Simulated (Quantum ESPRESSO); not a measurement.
# Simulated XPS, UPS and emission spectra of Ga, part 9 of 19

Aim: the valence spectrum of Ga from He I to hard X-rays, and which orbitals make each feature.

Quantum ESPRESSO 7.5; DFT, PBE, plane waves, ultrasoft GBRV pseudopotentials, scalar-relativistic (the session's first sound run).

So far, pressure (GPa): step 2 (the base run: self-consistent run) 1.30; step 6 (with spin–orbit coupling: self-consistent run) 1.99; step 8 (with PBEsol: self-consistent run) -2.22.

### 11. With PBEsol: bands

Level of this step: DFT, PBEsol, plane waves, ultrasoft GBRV pseudopotentials, scalar-relativistic (Quantum ESPRESSO).

The bands are solved at chosen points on the fixed potential.

Input file bands.in:

```
&control
  calculation = 'bands'
  prefix = 'pes'
  outdir = './tmp'
  pseudo_dir = './pp'
  verbosity = 'high'
/
&system
  ibrav = 0
  nat = 4
  ntyp = 1
  ecutwfc = 40.0
  ecutrho = 200.0
  occupations = 'smearing'
  nbnd = 50
  smearing = 'fd'
  degauss = 0.00367
/
&electrons
  conv_thr = 2.4e-08
  mixing_beta = 0.5
  electron_maxstep = 120
  diago_full_acc = .true.
/
ATOMIC_SPECIES
Ga 69.7230 ga_pbesol_v1.4.uspp.F.UPF
CELL_PARAMETERS angstrom
 2.261500000 -3.830500000 0.000000000
 2.261500000 3.830500000 0.000000000
 0.000000000 0.000000000 4.524000000
ATOMIC_POSITIONS crystal
Ga 0.345100000 0.654900000 0.419000000
Ga 0.154900000 0.845100000 0.919000000
Ga 0.654900000 0.345100000 0.581000000
Ga 0.845100000 0.154900000 0.081000000
K_POINTS crystal
94
 0.00000000 0.00000000 0.00000000 1
 -0.05000000 0.05000000 0.00000000 1
 -0.10000000 0.10000000 0.00000000 1
 -0.15000000 0.15000000 0.00000000 1
 -0.20000000 0.20000000 0.00000000 1
 -0.25000000 0.25000000 0.00000000 1
 ! [... 86 more points ...]
 0.00000000 0.50000000 0.45000000 1
 0.00000000 0.50000000 0.50000000 1
```

Started as:

```console
> OMP_NUM_THREADS=1 mpirun -n 4 pw.x -nk 4 -in bands.in > bands.out
```

The program printed:

```text
[banner, memory and clock lines left out]
Program PWSCF v.7.5 starts

          URL

     Atomic positions and unit cell read from directory:
     ./tmp/pes.save/

     Message from routine setup:
     using ibrav=0 with symmetry is DISCOURAGED, use correct ibrav instead

     G-vector sticks info

     bravais-lattice index     =            0
     lattice parameter (alat)  =       8.4060  a.u.
     unit-cell volume          =     528.9337 (a.u.)^3
     number of atoms/cell      =            4
     number of atomic types    =            1
     number of electrons       =        76.00
     number of Kohn-Sham states=           50
     kinetic-energy cutoff     =      40.0000  Ry
     charge density cutoff     =     200.0000  Ry
     Exchange-correlation= SLA  PW   PSX  PSC
                           (   1   4  10   8   0   0   0)

     celldm(1)=   8.406013  celldm(2)=   0.000000  celldm(3)=   0.000000
     celldm(4)=   0.000000  celldm(5)=   0.000000  celldm(6)=   0.000000

     crystal axes: (cart. coord. in units of alat)
               a(1) = (   0.508400  -0.861121   0.000000 )
               a(2) = (   0.508400   0.861121   0.000000 )
               a(3) = (   0.000000   0.000000   1.017024 )

     reciprocal axes: (cart. coord. in units 2 pi/alat)
               b(1) = (  0.983478 -0.580638  0.000000 )
               b(2) = (  0.983478  0.580638 -0.000000 )
               b(3) = ( -0.000000  0.000000  0.983261 )

     PseudoPot. # 1 for Ga read from file:
     ./pp/ga_pbesol_v1.4.uspp.F.UPF
     Pseudo is Ultrasoft + core correction, Zval = 19.0
     Generated by new atomic code, or converted to UPF format
     Using radial grid of  871 points,  6 beta functions with:
                l(1) =   0
                l(2) =   0
                l(3) =   1
                l(4) =   1
                l(5) =   2
                l(6) =   2
     Q(r) pseudized with  8 coefficients,  rinner =    1.250   1.250   1.250
                                                       1.250   1.250

     atomic species   valence    mass     pseudopotential
     Ga               19.00    69.72300     Ga( 1.00)

      8 Sym. Ops., with inversion, found ( 4 have fractional translation)

                                    s                        frac. trans.

      isym =  1     identity

 cryst.   s( 1) = (     1          0          0      )
                  (     0          1          0      )
                  (     0          0          1      )

 cart.    s( 1) = (  1.0000000 -0.0000000  0.0000000 )
                  ( -0.0000000  1.0000000  0.0000000 )
                  (  0.0000000  0.0000000  1.0000000 )

      isym =  2     180 deg rotation - cart. axis [0,0,1]

 cryst.   s( 2) = (    -1          0          0      )    f =( -0.5000000 )
                  (     0         -1          0      )       (  0.5000000 )
                  (     0          0          1      )       ( -0.5000000 )

 cart.    s( 2) = ( -1.0000000  0.0000000  0.0000000 )    f =(  0.0000000 )
                  (  0.0000000 -1.0000000  0.0000000 )       (  0.8611211 )
                  (  0.0000000  0.0000000  1.0000000 )       ( -0.5085122 )

      isym =  3     180 deg rotation - cart. axis [0,1,0]

 cryst.   s( 3) = (     0         -1          0      )    f =( -0.5000000 )
                  (    -1          0          0      )       (  0.5000000 )
                  (     0          0         -1      )       (  0.5000000 )

 cart.    s( 3) = ( -1.0000000 -0.0000000  0.0000000 )    f =(  0.0000000 )
                  (  0.0000000  1.0000000  0.0000000 )       (  0.8611211 )
                  (  0.0000000  0.0000000 -1.0000000 )       (  0.5085122 )

      isym =  4     180 deg rotation - cart. axis [1,0,0]

 cryst.   s( 4) = (     0          1          0      )
                  (     1          0          0      )
                  (     0          0         -1      )

 cart.    s( 4) = (  1.0000000  0.0000000  0.0000000 )
                  ( -0.0000000 -1.0000000  0.0000000 )
                  (  0.0000000  0.0000000 -1.0000000 )

      isym =  5     inversion

 cryst.   s( 5) = (    -1          0          0      )
                  (     0         -1          0      )
                  (     0          0         -1      )

 cart.    s( 5) = ( -1.0000000  0.0000000  0.0000000 )
                  (  0.0000000 -1.0000000  0.0000000 )
                  (  0.0000000  0.0000000 -1.0000000 )

      isym =  6     inv. 180 deg rotation - cart. axis [0,0,1]

 cryst.   s( 6) = (     1          0          0      )    f =( -0.5000000 )
                  (     0          1          0      )       (  0.5000000 )
                  (     0          0         -1      )       (  0.5000000 )

 cart.    s( 6) = (  1.0000000 -0.0000000  0.0000000 )    f =(  0.0000000 )
                  ( -0.0000000  1.0000000  0.0000000 )       (  0.8611211 )
                  (  0.0000000  0.0000000 -1.0000000 )       (  0.5085122 )

      isym =  7     inv. 180 deg rotation - cart. axis [0,1,0]

 cryst.   s( 7) = (     0          1          0      )    f =( -0.5000000 )
                  (     1          0          0      )       (  0.5000000 )
                  (     0          0          1      )       ( -0.5000000 )

 cart.    s( 7) = (  1.0000000  0.0000000  0.0000000 )    f =(  0.0000000 )
                  ( -0.0000000 -1.0000000  0.0000000 )       (  0.8611211 )
                  (  0.0000000  0.0000000  1.0000000 )       ( -0.5085122 )

      isym =  8     inv. 180 deg rotation - cart. axis [1,0,0]

 cryst.   s( 8) = (     0         -1          0      )
                  (    -1          0          0      )
                  (     0          0          1      )

 cart.    s( 8) = ( -1.0000000 -0.0000000  0.0000000 )
                  (  0.0000000  1.0000000  0.0000000 )
                  (  0.0000000  0.0000000  1.0000000 )

   Cartesian axes

     site n.     atom                  positions (alat units)
         1        Ga     tau(   1) = (   0.5083998   0.2667753   0.4261332  )
         2        Ga     tau(   2) = (   0.5083998   0.5943458   0.9346455  )
         3        Ga     tau(   3) = (   0.5083998  -0.2667753   0.5908912  )
         4        Ga     tau(   4) = (   0.5083998  -0.5943458   0.0823790  )

   Crystallographic axes

     site n.     atom                  positions (cryst. coord.)
         1        Ga     tau(   1) = (  0.3451000  0.6549000  0.4190000  )
         2        Ga     tau(   2) = (  0.1549000  0.8451000  0.9190000  )
         3        Ga     tau(   3) = (  0.6549000  0.3451000  0.5810000  )
         4        Ga     tau(   4) = (  0.8451000  0.1549000  0.0810000  )

     number of k points=    94  Fermi-Dirac smearing, width (Ry)=  0.0037
[...]
k(   89) = (  -0.0000000   0.5000000   0.2500000), wk =   0.0212766
        k(   90) = (  -0.0000000   0.5000000   0.3000000), wk =   0.0212766
        k(   91) = (  -0.0000000   0.5000000   0.3500000), wk =   0.0212766
        k(   92) = (  -0.0000000   0.5000000   0.4000000), wk =   0.0212766
        k(   93) = (  -0.0000000   0.5000000   0.4500000), wk =   0.0212766
        k(   94) = (  -0.0000000   0.5000000   0.5000000), wk =   0.0212766

     Dense  grid:    25197 G-vectors     FFT dimensions: (  40,  40,  40)

     Smooth grid:    18075 G-vectors     FFT dimensions: (  36,  36,  36)

     Dynamical RAM for                 wfc:       1.72 MB

     Dynamical RAM for     wfc (w. buffer):       1.72 MB

     Dynamical RAM for           str. fact:       0.38 MB

     Dynamical RAM for           local pot:       0.00 MB

     Dynamical RAM for          nlocal pot:       2.48 MB

     Dynamical RAM for                qrad:       1.14 MB

     Dynamical RAM for          rho,v,vnew:       2.62 MB

     Dynamical RAM for           G-vectors:       1.58 MB

     Dynamical RAM for          h,s,v(r/c):       0.46 MB

     Dynamical RAM for          <psi|beta>:       0.05 MB

     Dynamical RAM for                 psi:       3.45 MB

     Dynamical RAM for                hpsi:       3.45 MB

     Dynamical RAM for                spsi:       3.45 MB

     Dynamical RAM for      wfcinit/wfcrot:       3.51 MB

     Dynamical RAM for           addusdens:      18.55 MB

     Check: negative core charge=   -0.000002

     The potential is recalculated from file :
     ./tmp/pes.save/charge-density

     Starting wfcs are   48 randomized atomic wfcs +    2 random wfcs

     Band Structure Calculation
     Davidson diagonalization with overlap

     Computing kpt #:     1  of    24 on this pool

     Computing kpt #:     2  of    24 on this pool

     Computing kpt #:     3  of    24 on this pool

     Computing kpt #:     4  of    24 on this pool

     Computing kpt #:     5  of    24 on this pool

     Computing kpt #:     6  of    24 on this pool

     Computing kpt #:     7  of    24 on this pool

     Computing kpt #:     8  of    24 on this pool

     Computing kpt #:     9  of    24 on this pool

     Computing kpt #:    10  of    24 on this pool

     Computing kpt #:    11  of    24 on this pool

     Computing kpt #:    12  of    24 on this pool

     Computing kpt #:    13  of    24 on this pool

     Computing kpt #:    14  of    24 on this pool

     Computing kpt #:    15  of    24 on this pool

     Computing kpt #:    16  of    24 on this pool

     Computing kpt #:    17  of    24 on this pool

     Computing kpt #:    18  of    24 on this pool

     Computing kpt #:    19  of    24 on this pool

     Computing kpt #:    20  of    24 on this pool

     Computing kpt #:    21  of    24 on this pool

     Computing kpt #:    22  of    24 on this pool

     Computing kpt #:    23  of    24 on this pool

     Computing kpt #:    24  of    24 on this pool

     ethr =  3.16E-11,  avg # of iterations = 32.2

     End of band structure calculation

          k = 0.0000 0.0000 0.0000 (  2255 PWs)   bands (ev):

   -84.0225 -84.0197 -84.0173 -84.0171 -84.0154 -84.0150 -84.0126 -84.0106
   -83.9977 -83.9968 -83.9847 -83.9843  -4.8010  -4.7998  -4.7786  -4.7558
    -4.7185  -4.6928  -4.6416  -4.5833  -4.5663  -4.5446  -4.5445  -4.5326
    -4.5289  -4.4910  -4.4640  -4.4066  -4.3604  -4.3453  -4.3208  -4.2419
    -0.7883   5.9974   6.5570   8.4849   8.5769   9.4789  11.1554  11.1753
    11.2882  15.2977  15.6273  16.8049  17.0054  17.6161  18.2399  18.3053
    18.6515  18.6569

          k = 0.0000 0.0581 0.0000 (  2251 PWs)   bands (ev):

   -84.0225 -84.0198 -84.0174 -84.0173 -84.0152 -84.0151 -84.0126 -84.0104
   -83.9977 -83.9966 -83.9846 -83.9842  -4.8013  -4.7997  -4.7770  -4.7592
    -4.7180  -4.6940  -4.6448  -4.5855  -4.5730  -4.5620  -4.5262  -4.5240
    -4.5230  -4.4922  -4.4592  -4.4082  -4.3608  -4.3461  -4.3206  -4.2430
    -0.7642   6.0027   6.5397   8.4569   8.5044   9.1150  11.2257  11.3974
    11.6209  15.2205  15.5482  16.6600  16.7723  17.3425  18.2367  18.2676
    18.3666  19.4407

          k = 0.0000 0.1161 0.0000 (  2245 PWs)   bands (ev):

   -84.0224 -84.0196 -84.0174 -84.0171 -84.0152 -84.0151 -84.0125 -84.0104
   -83.9975 -83.9967 -83.9846 -83.9845  -4.8051  -4.7965  -4.7725  -4.7678
    -4.7174  -4.6972  -4.6533  -4.5910  -4.5839  -4.5741  -4.5191  -4.5069
    -4.4997  -4.4944  -4.4471  -4.4124  -4.3620  -4.3483  -4.3203  -4.2465
[...]
18.7082  20.0091

          k = 0.0000 0.1742 0.0000 (  2277 PWs)   bands (ev):

[...]
19.1971  20.5885

          k = 0.0000 0.2323 0.0000 (  2275 PWs)   bands (ev):

[...]
19.7848  21.2002

          k = 0.0000 0.2903 0.0000 (  2255 PWs)   bands (ev):

[...]
20.4428  21.8638

          k = 0.0000 0.3484 0.0000 (  2250 PWs)   bands (ev):

[...]
21.1517  22.5667

          k = 0.0000 0.4064 0.0000 (  2284 PWs)   bands (ev):

[...]
21.8920  22.3680

          k = 0.0000 0.4645 0.0000 (  2264 PWs)   bands (ev):

[...]
21.3531  22.6291

          k = 0.0000 0.5226 0.0000 (  2266 PWs)   bands (ev):

[...]
20.8230  23.2725

          k = 0.0000 0.5806 0.0000 (  2270 PWs)   bands (ev):

[...]
21.5927  22.7403

          k = 0.0320 0.5806 0.0000 (  2266 PWs)   bands (ev):

[...]
21.5864  22.7022

          k = 0.0641 0.5806 0.0000 (  2258 PWs)   bands (ev):

[...]
21.5663  22.5913

          k = 0.0961 0.5806 0.0000 (  2260 PWs)   bands (ev):

[...]
21.5288  22.4172

          k = 0.1281 0.5806 0.0000 (  2264 PWs)   bands (ev):

[...]
21.4684  22.1936

          k = 0.1602 0.5806 0.0000 (  2268 PWs)   bands (ev):

[...]
k = 0.6631-0.0000 0.0000 (  2268 PWs)   bands (ev):

[...]
k = 0.3979-0.0000 0.0000 (  2273 PWs)   bands (ev):

[...]
k = 0.3316-0.0000 0.0000 (  2263 PWs)   bands (ev):

[...]
k = 0.1989-0.0000 0.0000 (  2249 PWs)   bands (ev):

[...]
k = 0.1989-0.0000 0.4916 (  2280 PWs)   bands (ev):

[...]
k = 0.3316-0.0000 0.4916 (  2264 PWs)   bands (ev):

[...]
k = 0.3979-0.0000 0.4916 (  2254 PWs)   bands (ev):

[...]
k = 0.6631-0.0000 0.4916 (  2248 PWs)   bands (ev):

[...]
21.9360  21.9360

          k = 0.2242 0.5806 0.4916 (  2248 PWs)   bands (ev):

[...]
21.8576  21.8576

          k = 0.1922 0.5806 0.4916 (  2248 PWs)   bands (ev):

[...]
21.8255  21.8255

          k = 0.1602 0.5806 0.4916 (  2252 PWs)   bands (ev):

[...]
21.8982  21.8982

          k = 0.1281 0.5806 0.4916 (  2240 PWs)   bands (ev):

[...]
21.8056  21.8056

          k = 0.0961 0.5806 0.4916 (  2240 PWs)   bands (ev):

[...]
21.6557  21.6557

          k = 0.0641 0.5806 0.4916 (  2244 PWs)   bands (ev):

[...]
21.5528  21.5528

          k = 0.0320 0.5806 0.4916 (  2244 PWs)   bands (ev):

   -84.0217 -84.0217 -84.0158 -84.0158 -84.0149 -84.0149 -84.0126 -84.0126
   -83.9967 -83.9967 -83.9845 -83.9845  -4.8267  -4.8267  -4.7565  -4.7565
    -4.7300  -4.7300  -4.6714  -4.6714  -4.5651  -4.5651  -4.4874  -4.4874
    -4.4432  -4.4432  -4.4275  -4.4275  -4.3429  -4.3429  -4.2996  -4.2996
     2.7380   2.7380   4.8458   4.8458   8.6876   8.6876   9.6437   9.6437
    16.8893  16.8893  18.0342  18.0342  19.0912  19.0912  20.9205  20.9205
    21.4804  21.4804

          k = 0.0000 0.5806 0.4916 (  2244 PWs)   bands (ev):

   -84.0217 -84.0217 -84.0158 -84.0158 -84.0149 -84.0149 -84.0126 -84.0126
   -83.9968 -83.9968 -83.9844 -83.9844  -4.8268  -4.8268  -4.7548  -4.7548
[... further rows ...]
```

The job ended after 35 s (4 MPI ranks of Arm Neoverse V2, shared host; 2.3 min of CPU time).

Electronic bands along the path, in eV, zero at the Fermi level; # counts the bands kept:

| point | #3 | #4 | #5 | #6 | #7 | #8 | #9 | #10 |
| --- | --- | --- | --- | --- | --- | --- | --- | --- |
| Γ | -3.66 | -1.73 | -1.64 | -0.74 | 0.94 | 0.96 | 1.07 | 5.08 |
| halfway | -4.15 | -2.63 | -2.29 | -1.98 | 1.86 | 2.88 | 3.34 | 3.92 |
| Y | -4.17 | -3.22 | -1.67 | -1.45 | 1.11 | 1.23 | 3.33 | 3.80 |
| halfway | -5.83 | -1.54 | -1.50 | -1.29 | 1.43 | 1.49 | 1.68 | 2.38 |
| C0 | -6.53 | -1.01 | -0.98 | -0.20 | -0.07 | 1.02 | 2.03 | 2.78 |
| jump to Σ0 | -6.53 | -1.01 | -0.98 | -0.20 | -0.07 | 1.02 | 2.03 | 2.78 |
| halfway | -4.74 | -2.77 | -1.55 | -0.20 | 0.90 | 2.25 | 2.83 | 3.77 |
| Γ | -3.66 | -1.73 | -1.64 | -0.74 | 0.94 | 0.96 | 1.07 | 5.08 |
| halfway | -1.32 | -1.17 | -1.07 | -0.43 | 0.73 | 1.10 | 1.76 | 3.57 |
| Z | -0.16 | -0.16 | 0.07 | 0.07 | 0.08 | 0.08 | 2.12 | 2.12 |
| halfway | -4.16 | -4.16 | -1.74 | -1.74 | 2.52 | 2.52 | 3.46 | 3.46 |
| A0 | -6.01 | -6.01 | -3.59 | -3.59 | 4.11 | 4.11 | 5.11 | 5.11 |
| jump to E0 | -6.01 | -6.01 | -3.59 | -3.59 | 4.11 | 4.11 | 5.11 | 5.11 |
| halfway | -5.40 | -5.40 | -2.98 | -2.98 | 1.43 | 1.43 | 6.45 | 6.45 |
| T | -5.37 | -5.37 | -1.21 | -1.21 | -0.91 | -0.91 | 6.68 | 6.68 |
| halfway | -4.70 | -4.36 | -2.71 | -1.07 | 0.84 | 1.12 | 2.78 | 4.46 |
| Y | -4.17 | -3.22 | -1.67 | -1.45 | 1.11 | 1.23 | 3.33 | 3.80 |
| jump to Γ | -3.66 | -1.73 | -1.64 | -0.74 | 0.94 | 0.96 | 1.07 | 5.08 |
| halfway | -3.74 | -3.37 | -1.62 | -1.03 | 1.97 | 2.35 | 2.69 | 3.27 |
| S | -3.43 | -3.43 | -1.27 | -1.27 | 0.76 | 0.76 | 4.11 | 4.11 |
| halfway | -4.53 | -4.53 | -1.94 | -1.94 | 1.92 | 1.92 | 3.73 | 3.73 |
| R | -6.18 | -6.18 | -1.50 | -1.50 | 0.52 | 0.52 | 7.15 | 7.15 |

Of the bands kept, 4 cross the Fermi level on this path.

(Continued in part 10 of 19.)

[Logs are printed without paths, hosts, clocks, repeated set-up lines and the standing remarks that a program may print on its own settings, such as how far it seeks lower states.]

[Hosts, paths, dates, database ids (printed as entryN), source tags and the programs' standing remarks are cut or masked in the printed files.]

[Maps of the electrostatic potential energy from the unnamed code leave out the sawtooth potential of an applied field or a dipole correction, so their vacuum need not be flat; work functions include it.]

[Peak lists hold at most the 14 tallest peaks of each spectrum; further lines can be left out.]
